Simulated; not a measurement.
# Sapphire under uniform compression: the electronic dielectric constant and the volume dependence of the polarisability

An interferometer that looks through a sapphire window under pressure measures the product of refractive index and thickness. To separate the two, one must know how the index changes with density. The oldest rules for this assign each formula unit a polarisability that does not change on compression. Here they are applied to α-Al₂O₃ (corundum), and the fixed polarisability is then tested against a calculation of the electronic structure.

## From a dipole to three density rules

Let each formula unit, of volume $V$, carry a dipole proportional to the field acting on it. In Gaussian units,

$$P=\frac{\alpha}{V}E_{\text{loc}},\qquad E_{\text{loc}}=E+bP .$$

The first approximation is that one scalar $\alpha$ describes the whole formula unit. The second is the choice of $b$: Lorentz's value $4\pi/3$ holds for point dipoles in surroundings of cubic symmetry, while $b=0$ suits charge so spread out that it feels only the mean field. With $\varepsilon=1+4\pi P/E$,

$$\varepsilon-1=\frac{4\pi\alpha}{V-b\alpha}.$$

The third approximation is to keep $\alpha$ fixed when $V$ changes. The two values of $b$ then give

$$V\,\frac{\varepsilon-1}{\varepsilon+2}=\text{const (Lorentz-Lorenz)},\qquad V(\varepsilon-1)=\text{const (Drude)}.$$

The Gladstone-Dale rule, $V(n-1)=\text{const}$ with $n=\sqrt{\varepsilon}$, is empirical and lies between them. All three agree to first order in $\varepsilon-1$, and all make $\varepsilon$ rise under compression.

If instead $\alpha\propto V^{\Lambda}$, differentiation at fixed $b$ gives

$$\frac{d\varepsilon}{d\ln V}=(\Lambda-1)(\varepsilon-1)\left[1+\frac{b(\varepsilon-1)}{4\pi}\right].$$

The fixed dipole is $\Lambda=0$. At $\Lambda=1$ the polarisability shrinks in step with the volume and $\varepsilon$ stays constant.

## Compressing the corundum cell

The second cell is the first one scaled uniformly, with the atoms at the same fractional positions. The dielectric constants are means over the principal directions.

| quantity | symbol | value | unit | origin |
| --- | --- | --- | --- | --- |
| volume per formula unit, reference cell | $V_1$ | 42.51 | Å³ | from the cell |
| electronic dielectric constant there, mean of the principal values (independent particles, no local fields) | $\varepsilon_1$ | 3.311 | – | computed [1] |
| volume per formula unit, scaled cell | $V_2$ | 40.81 | Å³ | from the cell |
| computed constant at the second volume, used only to infer the change of polarisability | $\varepsilon_2$ | 3.267 | – | computed [1] |
| least direct gap at the first volume | $E_{g,1}$ | 6.22 | eV | computed [1] |
| least direct gap at the second volume | $E_{g,2}$ | 6.74 | eV | computed [1] |

[1] Computed: unnamed code, DFT, PBE, plane-wave PAW, default files, scalar-relativistic, independent-particle optical response without local fields.

The density ratio is

$$\frac{\rho_2}{\rho_1}=\frac{V_1}{V_2}=\frac{42.51}{40.81}=1.042 .$$

For Lorentz-Lorenz, the factor $x=(\varepsilon-1)/(\varepsilon+2)$ scales with density:

$$x_1=\frac{3.311-1}{3.311+2}=0.4351,\qquad x_2=0.4351\times1.042=0.4534,$$

$$\varepsilon_{LL}=\frac{1+2x_2}{1-x_2}=\frac{1+2\times0.4534}{1-0.4534}=3.488 .$$

The Drude form gives

$$\varepsilon_D=1+(3.311-1)\times1.042=3.408 .$$

For Gladstone-Dale, $\sqrt{3.311}-1=0.8196$, which becomes $0.8196\times1.042=0.8540$, so that

$$\varepsilon_{GD}=(1+0.8540)^2=3.437 .$$

## The polarisability implied by the second cell

The Lorentz-Lorenz relation can be inverted at each volume, now using the computed $\varepsilon_2$:

$$\alpha_1=\frac{3V_1x_1}{4\pi}=\frac{3\times42.51\ \text{Å}^3\times0.4351}{4\pi}=4.416\ \text{Å}^3,$$

$$\alpha_2=\frac{3V_2}{4\pi}\,\frac{\varepsilon_2-1}{\varepsilon_2+2}=\frac{3\times40.81\ \text{Å}^3}{4\pi}\times\frac{3.267-1}{3.267+2}=4.193\ \text{Å}^3 .$$

The exponent follows from the two points:

$$\Lambda=\frac{\ln(\alpha_2/\alpha_1)}{\ln(V_2/V_1)}=\frac{\ln(4.193/4.416)}{\ln(40.81/42.51)}=\frac{-0.05182}{-0.04081}=1.3 .$$

| step | symbol | value | unit |
| --- | --- | --- | --- |
| ratio of densities | $\rho_2/\rho_1$ | 1.042 | – |
| Clausius-Mossotti factor at the first volume | $x_1$ | 0.4351 | – |
| scaled factor | $x_2$ | 0.4534 | – |
| Lorentz-Lorenz prediction | $\varepsilon_{LL}$ | 3.488 | – |
| Drude-form prediction | $\varepsilon_D$ | 3.408 | – |
| Gladstone-Dale prediction | $\varepsilon_{GD}$ | 3.437 | – |
| polarisability at the first volume | $\alpha_1$ | 4.416 | Å³ |
| polarisability implied at the second volume | $\alpha_2$ | 4.193 | Å³ |
| exponent of the polarisability | $\Lambda$ | 1.3 | – |

| quantity | this estimate | held against | unit | estimate less reference |
| --- | --- | --- | --- | --- |
| Lorentz-Lorenz, against the calculation at the second volume | 3.488 | 3.267 (a) | – | +0.22 (+6.8 %) |
| Drude form, against the calculation at the second volume | 3.408 | 3.267 (a) | – | +0.14 (+4.3 %) |
| Gladstone-Dale, against the calculation at the second volume | 3.437 | 3.267 (a) | – | +0.17 (+5.2 %) |

(a) Full calculation, as in [1].

## Why the fixed dipole gets the sign wrong

The reference is a PBE calculation of independent-particle response, not a measurement. The rules overshoot it by 4 to 7 %, but those percentages understate the failure, because all the rules start from the computed $\varepsilon_1$ and only the change is tested. The computed constant falls by 0.044, whereas Lorentz-Lorenz makes it rise by about 0.18 and the Drude form by about 0.10.

The local field cannot be the cause. For any fixed $b$ and fixed $\alpha$, the expression $4\pi\alpha/(V-b\alpha)$ grows as $V$ shrinks. The Drude form, which like the reference has no local field, comes nearest but still has the wrong sign. It is the polarisability that must change: it falls by about 5 % while the volume falls by 4 %.

The size of $\Lambda$ does depend on $b$. The reference omits local fields, so the $\alpha$ obtained from the Lorentz relation is an effective quantity. With $b=0$, the same slope of $\varepsilon$ requires $\Lambda-1$ to be larger by the factor $(\varepsilon+2)/3$, which is nearly two and puts $\Lambda$ at roughly 1.5. Both values lie above 1.

Penn's picture suggests where the change comes from. If the valence electrons respond as oscillators of one average energy $E_P$, then $\varepsilon-1=(\hbar\omega_p/E_P)^2$. Since $\omega_p^2\propto1/V$, this means $\varepsilon-1\propto1/(VE_P^2)$. A volume smaller by 4 % would leave $\varepsilon$ unchanged if $E_P$ rose by 2 %. The computed fall of about 2 % in $\varepsilon-1$ requires a rise of about 3 %. The least direct gap widens from 6.22 to 6.74 eV, or about 8 %, which is in the right direction. The two percentages differ mainly because the average energy is much larger than the gap. With 24 valence electrons per formula unit, Penn's relation puts $E_P$ at roughly 18 eV, and 3 % of that is about half an electronvolt, close to the widening of the gap itself.

PBE places the transition energies too low, which exaggerates their relative rise. A rigid upward shift would have to reach about half of $E_P$ to bring the 3 % down to 2 %. With $E_P$ near 18 eV, that means a shift of about 9 eV. The usual error in wide-gap oxides is a few electronvolts, well short of that, so the sign should survive although the size of the fall may shrink. Experiment supports the sign: the index of sapphire is known to decrease slightly under hydrostatic pressure.

## Reading a compressed window

For light well below the gap, $n\approx\sqrt{\varepsilon}$. In this compression the thickness $L$ falls by about 1.4 % and the computed index by about 0.7 %, so the optical thickness $nL$ falls by about 2 %. Lorentz-Lorenz would have it rise by about 1 %, and an experimenter relying on that rule would take compression for expansion.

If the volume change is to be read from the fringes to within 10 %, $nL$ may be wrong by about 0.2 %. By the slope formula with Lorentz's $b$, this corresponds to an error of about 0.1 in $\Lambda$. The choice $\Lambda=0$ is far outside that tolerance. The value 1.3 gives a sound sign and a first estimate for planning the experiment, but the final reading needs a measured index under the same loading. This matters most in shock work, where the compression is along one axis and the mean over directions no longer describes the window.

Measured cost of this study's runs, whether or not they are used above (SCF and optical response, PBE, Al2O3, 10 atoms, k-mesh 6×6×6, cutoff 420 eV, dense mesh 6×6×6): 2 runs, 26 to 30 s each, on 4 threads of Intel Xeon at 2.70GHz, shared host.

[Starting structures of one or more of these runs were taken from the Crystallography Open Database.]
